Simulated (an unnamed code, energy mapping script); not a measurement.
# NaNiO2: J from the energies of magnetic orders, part 2 of 2

Aim: the exchange couplings of NaNiO2 from the energies of a few collinear orders, and the ordering temperature that they give.

PBE with U = 6 eV on Ni d, ortho-atomic projectors; plane waves, U on orthogonalised atomic orbitals unless named otherwise, collinear spin, no spin–orbit coupling.

So far. Step 4 (Run 1 (parallel; cell A, 8 atoms)): The run ends ferromagnetic.

**5. Compensated +− start in cell A (8 atoms)**

This order reverses 2 of the 2 neighbours at 2.86 Å and 2 of the 4 neighbours at 3.02 Å, counted for an average magnetic atom.

Input file input.yaml:

```yaml
crystal:
  lattice:
    - [2.665, -1.43, 0.0]
    - [-2.665, -4.29, 0.0]
    - [-0.707340739, 1.43, -5.235997538]
  atoms:
    - { symbol: Na, position: [0.25, 0.75, 0.5] }
    - { symbol: Na, position: [0.75, 0.25, 0.5] }
    - { symbol: Ni, position: [0.0, 0.0, 0.0], spin: 2.0 }
    - { symbol: Ni, position: [0.5, 0.5, 0.0], spin: -2.0 }
    - { symbol: O, position: [0.622, 0.861, 0.205] }
    - { symbol: O, position: [0.122, 0.361, 0.205] }
    - { symbol: O, position: [0.878, 0.639, 0.795] }
    - { symbol: O, position: [0.378, 0.139, 0.795] }
magnetization:
  spin_polarized: true
kpoints:
  mp_grid: { grid: [9, 6, 5] }
hamiltonian:
  xc: pbe
  hubbard:
    sites:
      - { species: Ni, l: d, u_eff: 6.0 }
      - { site: 2, l: d, u_eff: 6.0, starting_ns: [{ spin: up, occupation_matrix: ni2_major }, { spin: down, occupation_matrix: ni2_minor }] }
      - { site: 3, l: d, u_eff: 6.0, starting_ns: [{ spin: up, occupation_matrix: ni2_minor }, { spin: down, occupation_matrix: ni2_major }] }
    projectors: ortho-atomic
    occupation_matrices:
      ni2_major:
        matrix:
          - [0.998, -0.001, 0.0, 0.0, 0.0]
          - [-0.001, 0.992, 0.0, -0.004, 0.0]
          - [0.0, 0.0, 0.83, 0.0, 0.11]
          - [0.0, -0.004, 0.0, 0.994, 0.0]
          - [0.0, 0.0, 0.11, 0.0, 0.926]
      ni2_minor:
        matrix:
          - [0.995, 0.032, 0.0, 0.026, 0.0]
          - [0.032, 0.513, 0.0, -0.386, 0.0]
          - [0.0, 0.0, 0.559, 0.0, 0.314]
          - [0.026, -0.386, 0.0, 0.69, 0.0]
          - [0.0, 0.0, 0.314, 0.0, 0.773]
scf:
  occupations: { method: fermi_dirac, width: 0.05 }
output:
  eigenvalues: true
  write_density: true
  write_potential: true
  elf: true
  volumetric_format: npy
```

Started as:

```
dft run input.yaml --threads 4 --pin off --max-ram 8192MiB --backend cpu --events-out ev --progress --plain --runs-dir out
```

Numbers of over 12 decimals in the logs are rounded to 6 here.

The program printed:

```text
[...]
Crystal: 8 atoms, lattice volume = 79.816 Å³
Basis set: ecut = 420 eV, 1561 PW (Γ)
Bands: 50, of which v1, the nominal top of the filled ones, is band 39 counted from 1 (38 counted from 0)
Symmetry: 2 space group operations
[...]
k-points: 136 of 270
[...]
Starting moments: Σ|m| = 4 μB on 2 of 8 sites
Starting magnetic order: antiferromagnet; a translation exchanges its spin sublattices: spin-degenerate at every k-point
[...]
SCF iter   1: F=—  HF=-16921.028373 eV  |F-HF|=—  |Δ(HF+E_count)|=         —  Δρ=1.46e-1 (↑1.46e-1 ↓1.46e-1)  dr2=3.49e1  dr2_m=4.18e0  M=0.000 μB ∫|m|=2.122 μB  β_m=0.30  ethr=3.10e-3  ⟨swp⟩=5.8  Hψ=23220  notcnv=0  defer=9
[...]
SCF iter   2: F=—  HF=-16916.958095 eV  |F-HF|=—  |Δ(HF+E_count)|=    4.07e0  Δρ=5.98e-2 (↑5.98e-2 ↓5.98e-2)  dr2=3.51e0  dr2_m=9.33e-1  M=0.000 μB ∫|m|=2.869 μB  β_m=0.30  ethr=3.10e-3  ⟨swp⟩=3.3  Hψ=15438  notcnv=0  defer=352
[...]
spin=Collinear: Resta preconditioning applied to the charge; magnetization (m = ρ↑ − ρ↓) channel mixes plain (no charge-response kernel on spin).
SCF iter   3: F=—  HF=-16916.608395 eV  |F-HF|=—  |Δ(HF+E_count)|=   3.50e-1  Δρ=3.74e-2 (↑3.74e-2 ↓3.74e-2)  dr2=1.25e0  dr2_m=4.37e-1  M=0.000 μB ∫|m|=2.871 μB  β_m=0.30  ethr=3.10e-3  ⟨swp⟩=2.6  Hψ=11332  notcnv=0  defer=527
[...]
SCF iter  19: F=-16916.603330 eV  HF=-16916.603330 eV  |F-HF|=1.01e-8  |Δ(HF+E_count)|=   8.38e-8  Δρ=2.55e-6 (↑2.55e-6 ↓2.55e-6)  dr2=9.16e-9  dr2_m=1.09e-9  M=0.000 μB ∫|m|=2.970 μB  ethr=1.28e-10  ⟨swp⟩=2.9  Hψ=13607  notcnv=0
SCF 1 converged in 19 iterations: F = -16916.603330 eV  dr2 = 9.16e-9
[...]
SCF converged after 19 iterations
Magnetization: 0.0000 μB (39.0000 up, 39.0000 down)
Absolute magnetization: 2.9884 μB (∫|ρ↑−ρ↓|, with the PAW one-centre terms)
[...]
Per-site moments (μB) at R_I (Å): [(-1.5756726747689717e-17, 0.945011), (1.4896666651941935e-17, 0.945011), (1.148334, 0.805007), (-1.148334, 0.805007), (0.056630, 0.805007), (-0.056630, 0.805007), (-0.056630, 0.805007), (0.056630, 0.805007)]
Free energy (F): -16916.603330 eV
[...]
Internal energy: -16916.598665 eV  (E = F + TS)
E sigma→0 (E₀):  -16916.600997 eV
Entropy (-TS):   -0.004665 eV (-0.583 meV/atom)
Fermi energy:    8.927858 eV
[...]
--- Specified on-site occupations, and those of the state reported ---
  electrons in the specified blocks: 16.5400 specified, 16.5473 found
[...]
--- Band table (eV; the first three rows and the last of 272) ---
  k-point 0 ↑: bands = [... 35 lower, 7.6126, 7.8057, 8.0324, 8.8061, 9.6224, 11.5391, 11.9337, 13.4730, ... 7 higher]
  k-point 1 ↑: bands = [... 35 lower, 7.3661, 7.7815, 7.9722, 8.8392, 9.6615, 11.5632, 11.9614, 13.9423, ... 7 higher]
  k-point 2 ↑: bands = [... 35 lower, 7.2365, 7.7428, 7.9091, 8.8888, 9.7274, 11.6036, 11.9947, 15.0347, ... 7 higher]
  k-point 135 ↓: bands = [... 35 lower, 6.8588, 7.0847, 7.2825, 8.3240, 9.3608, 11.3634, 11.9363, 17.3771, ... 7 higher]
Occupation matrices written to <dir>
```

Wall time 14 s (4 threads of Arm Neoverse V2, shared host); peak memory 0.97 GiB; 55 s of CPU time.

Spin moment in the sphere by atom:

| atom | spin moment in the sphere (μB) |
| --- | --- |
| Na1 | 0.00 |
| Na2 | 0.00 |
| Ni3 | 1.15 |
| Ni4 | -1.15 |
| O5 | 0.06 |
| O6 | -0.06 |
| O7 | -0.06 |
| O8 | 0.06 |

The run ends antiferromagnetic, 12.26 meV a magnetic atom above the parallel order of its cell (energies taken at zero occupation width, not the printed F).

Spin density in the ab plane at fractional z = 0.000, with atoms of Ni within 0.2 Å of it.

Ten even steps from '0' (-4.9 e/Å³) to '9' (4.9 e/Å³):
```
8765555444555557
5555555444555555
5555554444455555
5555554445445555
5555545554445555
4445444455545555
4555545554444544
4445444444444555
5554444444444554
5554444444444455
5544444444444445
5544443212444445
5544443101344445
5544444212344445
5544444444444445
5554444444444455
5455444444444455
4555444444444544
4445444455545555
4555545554444544
5555544455545555
5555544544455555
5555554444455555
5555555444555555
8755555444555567
9865555444555568
```
Columns run along a (3.0 Å), rows up along b (5.1 Å). Atoms in or near the plane, at fractional coordinates: Ni at (0.00, 0.00), Ni at (0.50, 0.50).

ELF in the ab plane at fractional z = 0.000, with atoms of Ni within 0.2 Å of it. It is the smooth field of the valence electrons, not physical close to the nuclei.

Ten even steps from '0' (0.07) to '9' (0.73):
```
8753200000002457
6542100011001345
4321000122101233
2110001232100012
0000001232100000
1000001121100000
2110000010000011
3210000000000012
3210001122100012
2100012343321012
1000124565431001
0000235787542000
0000246898642000
0000245787532000
1100134565421000
2210123343210001
3210001221100012
3210000000000012
2110000010000011
1000001121100000
0000001232100000
2210001232100011
4332101221000123
6543100110001245
8754200000002357
9864200000002468
```
Columns run along a (3.0 Å), rows up along b (5.1 Å). Atoms in or near the plane, at fractional coordinates: Ni at (0.00, 0.00), Ni at (0.50, 0.50).

**6. Order 3: parallel, cell B of 8 atoms**

A new cell needs its own zero of energy.

This run holds the same structure in another cell (a 3.024 → 2.860 Å, b 5.050 → 5.330 Å, c 5.474 → 5.590 Å, α 98.8 → 110.5°, β 103.7 → 90.0°, γ 93.6 → 90.0°).

Input file input.yaml:

```yaml
crystal:
  lattice:
    - [0.0, -2.86, 0.0]
    - [5.33, 0.0, 0.0]
    - [-1.957659261, 0.0, 5.235997538]
  atoms:
    - { symbol: Na, position: [0.0, 0.5, 0.5] }
    - { symbol: Na, position: [0.5, 0.0, 0.5] }
    - { symbol: Ni, position: [0.0, 0.0, 0.0], spin: 2.0 }
    - { symbol: Ni, position: [0.5, 0.5, 0.0], spin: 2.0 }
    - { symbol: O, position: [0.0, 0.278, 0.795] }
    - { symbol: O, position: [0.5, 0.778, 0.795] }
    - { symbol: O, position: [0.0, 0.722, 0.205] }
    - { symbol: O, position: [0.5, 0.222, 0.205] }
magnetization:
  spin_polarized: true
kpoints:
  mp_grid: { grid: [9, 6, 5] }
hamiltonian:
  xc: pbe
  hubbard:
    sites:
      - { species: Ni, l: d, u_eff: 6.0 }
      - { site: 2, l: d, u_eff: 6.0, starting_ns: [{ spin: up, occupation_matrix: ni2_major }, { spin: down, occupation_matrix: ni2_minor }] }
      - { site: 3, l: d, u_eff: 6.0, starting_ns: [{ spin: up, occupation_matrix: ni2_major }, { spin: down, occupation_matrix: ni2_minor }] }
    projectors: ortho-atomic
    occupation_matrices:
      ni2_major:
        matrix:
          - [0.998, -0.001, 0.0, 0.0, 0.0]
          - [-0.001, 0.992, 0.0, -0.004, 0.0]
          - [0.0, 0.0, 0.83, 0.0, 0.11]
          - [0.0, -0.004, 0.0, 0.994, 0.0]
          - [0.0, 0.0, 0.11, 0.0, 0.926]
      ni2_minor:
        matrix:
          - [0.995, 0.032, 0.0, 0.026, 0.0]
          - [0.032, 0.513, 0.0, -0.386, 0.0]
          - [0.0, 0.0, 0.559, 0.0, 0.314]
          - [0.026, -0.386, 0.0, 0.69, 0.0]
          - [0.0, 0.0, 0.314, 0.0, 0.773]
scf:
  occupations: { method: fermi_dirac, width: 0.05 }
output:
  eigenvalues: true
```

The program printed:

```text
[...]
Crystal: 8 atoms, lattice volume = 79.816 Å³
Basis set: ecut = 420 eV, 1567 PW (Γ)
Bands: 50, of which v1, the nominal top of the filled ones, is band 39 counted from 1 (38 counted from 0)
Symmetry: 8 space group operations
[...]
k-points: 80 of 270
[...]
Starting moments: Σ|m| = 4 μB on 2 of 8 sites
[...]
k-point 0 ↑: bands = [... 35 lower, 7.7453, 7.9340, 8.0306, 8.6236, 8.9657, 9.8596, 9.9032, 13.3846, ... 7 higher]
  k-point 1 ↑: bands = [... 35 lower, 7.4224, 7.9092, 7.9939, 8.4968, 8.9955, 9.8549, 9.9272, 13.8775, ... 7 higher]
  k-point 2 ↑: bands = [... 35 lower, 7.0171, 7.8703, 7.9459, 8.2890, 9.0388, 9.8472, 9.9648, 14.9957, ... 7 higher]
  k-point 79 ↓: bands = [... 35 lower, 6.9994, 7.3120, 7.3145, 11.5564, 11.5853, 12.0522, 12.0611, 17.1525, ... 7 higher]
Occupation matrices written to <dir>
[key lines of the parts left out:]
SCF converged after 16 iterations
Magnetization: 2.0000 μB (40.0000 up, 38.0000 down)
Free energy (F): -16916.629806 eV
Fermi energy:    8.946521 eV
```

Elapsed: 15 s, on 4 threads; peak memory 0.77 GiB; 56 s of CPU time.

The run ends ferromagnetic. For each magnetic atom its energy differs from the parallel run of the first cell by -0.30 meV, an error that one common reference would have brought in.

**7. Compensated +− start in cell B (8 atoms)**

This order reverses 0 of the 2 neighbours at 2.86 Å and 4 of the 4 neighbours at 3.02 Å, counted for an average magnetic atom.

Edit input.yaml of step 6 so:

```diff
@@ -9,3 +9,3 @@
     - { symbol: Ni, position: [0.0, 0.0, 0.0], spin: 2.0 }
-    - { symbol: Ni, position: [0.5, 0.5, 0.0], spin: 2.0 }
+    - { symbol: Ni, position: [0.5, 0.5, 0.0], spin: -2.0 }
     - { symbol: O, position: [0.0, 0.278, 0.795] }
@@ -24,3 +24,3 @@
       - { site: 2, l: d, u_eff: 6.0, starting_ns: [{ spin: up, occupation_matrix: ni2_major }, { spin: down, occupation_matrix: ni2_minor }] }
-      - { site: 3, l: d, u_eff: 6.0, starting_ns: [{ spin: up, occupation_matrix: ni2_major }, { spin: down, occupation_matrix: ni2_minor }] }
+      - { site: 3, l: d, u_eff: 6.0, starting_ns: [{ spin: up, occupation_matrix: ni2_minor }, { spin: down, occupation_matrix: ni2_major }] }
     projectors: ortho-atomic
```

The program printed:

```text
[...]
Crystal: 8 atoms, lattice volume = 79.816 Å³
Basis set: ecut = 420 eV, 1567 PW (Γ)
Bands: 50, of which v1, the nominal top of the filled ones, is band 39 counted from 1 (38 counted from 0)
Symmetry: 4 space group operations
[...]
k-points: 80 of 270
[...]
Starting moments: Σ|m| = 4 μB on 2 of 8 sites
[...]
k-point 0 ↑: bands = [... 35 lower, 7.6542, 7.8392, 8.0419, 8.7572, 9.9442, 11.7106, 11.9714, 13.4752, ... 7 higher]
  k-point 1 ↑: bands = [... 35 lower, 7.3844, 7.8158, 7.9855, 8.7158, 9.9537, 11.7166, 11.9782, 13.9438, ... 7 higher]
  k-point 2 ↑: bands = [... 35 lower, 7.1158, 7.7784, 7.9230, 8.6550, 9.9682, 11.7263, 11.9793, 15.0365, ... 7 higher]
  k-point 79 ↓: bands = [... 35 lower, 6.8652, 7.1298, 7.2606, 8.7333, 9.5067, 11.5196, 12.0559, 17.1316, ... 7 higher]
Occupation matrices written to <dir>
[key lines of the parts left out:]
SCF converged after 19 iterations
Magnetization: 0.0000 μB (39.0000 up, 39.0000 down)
Free energy (F): -16916.628353 eV
Fermi energy:    8.884388 eV
```

The job ended after 8.5 s (4 threads; peak memory 0.74 GiB; 33 s of CPU time).

The run ends antiferromagnetic, 0.42 meV a magnetic atom below the parallel order of its cell (energies taken at zero occupation width, not the printed F).

**8. The fit**

Each energy difference is a sum of couplings weighted by the pairs that the order reverses. A few near shells are fitted to the differences by least squares. Energies are those extrapolated to zero occupation width, not the free energies F.

Energies from the parallel order of the same cell:

| order | atoms | energy (meV a magnetic atom) | moments (μB) | moments kept as typed | opposed neighbours at 2.86, 3.02 Å |
| --- | --- | --- | --- | --- | --- |
| parallel in cell A | 8 | 0.00 | 1.19 | yes | 0, 0 |
| compensated +− in cell A | 8 | 12.26 | 1.15 | yes | 2, 2 |
| parallel in cell B | 8 | 0.00 | 1.19 | yes | 0, 0 |
| compensated +− in cell B | 8 | -0.42 | 1.18 | yes | 0, 4 |

Fitted to E = −Σ J e·e over ordered pairs of unit vectors (J > 0 favours parallel moments):

| pair | distance (Å) | neighbours | J (meV) |
| --- | --- | --- | --- |
| Ni–Ni | 2.86 | 2 | 3.12 |
| Ni–Ni | 3.02 | 4 | -0.0520 |

These orders cannot tell some unfitted shells from fitted ones: the value at 2.86 Å holds J(2.86) + J(5.33) and the value at 3.02 Å holds J(3.02) + J(5.05) + J(5.47); other unfitted shells add to the values wholly or in part. No temperature is drawn.

Limits of this fit: some orders are gapless and others have a gap.

**9. What came out**

- lowest order tried: compensated +− in cell B
- largest fitted value (a combination of shells), Ni–Ni at 2.86 Å: 3.12 meV

Of the orders tried, NaNiO2 prefers the order “compensated +− in cell B” under PBE+U (6 eV), with 0 of 2 neighbours at 2.86 Å and 4 of 4 neighbours at 3.02 Å opposed. The margin is only 0.42 meV a magnetic atom, within reach of the numerical errors of such runs. Orders that were not tried, spirals among them, may lie lower. The largest fitted value is 3.1 meV, at 2.86 Å. It is a combination of shells that these orders cannot split, so neither its size nor its sign can be laid on that pair alone. The orders also reverse pairs at 5.05, 5.33 and 5.47 Å, which are not fitted, so the fitted values hold their part too. No fitted order reverses the pairs at 5.59 and 5.72 Å, so their coupling is unknown and is set to zero in the model. 2 energy differences fix 2 couplings with none to spare, so the fit tests nothing. In the fitted orders moments change by up to 3.4 % against the parallel run of the same cell, so their size stays put. With a near shell that the orders cannot separate, no temperature is given. The fit is in doubt: some orders are gapless and others have a gap. The couplings are then rough, the small ones most of all.

[Logs and program files are shortened in this print: banners, set-up blocks, solver, clock and traceback lines can be left out without a mark of their own.]

[Logs are printed without paths, hosts, clocks, repeated set-up lines and the standing remarks that a program may print on its own settings, such as how far it seeks lower states.]

[Hosts, paths, dates, database ids (printed as entryN), source tags and the programs' standing remarks are cut or masked in the printed files.]

[Where a cell is said to come from a database of computed structures, the database is the Materials Project.]
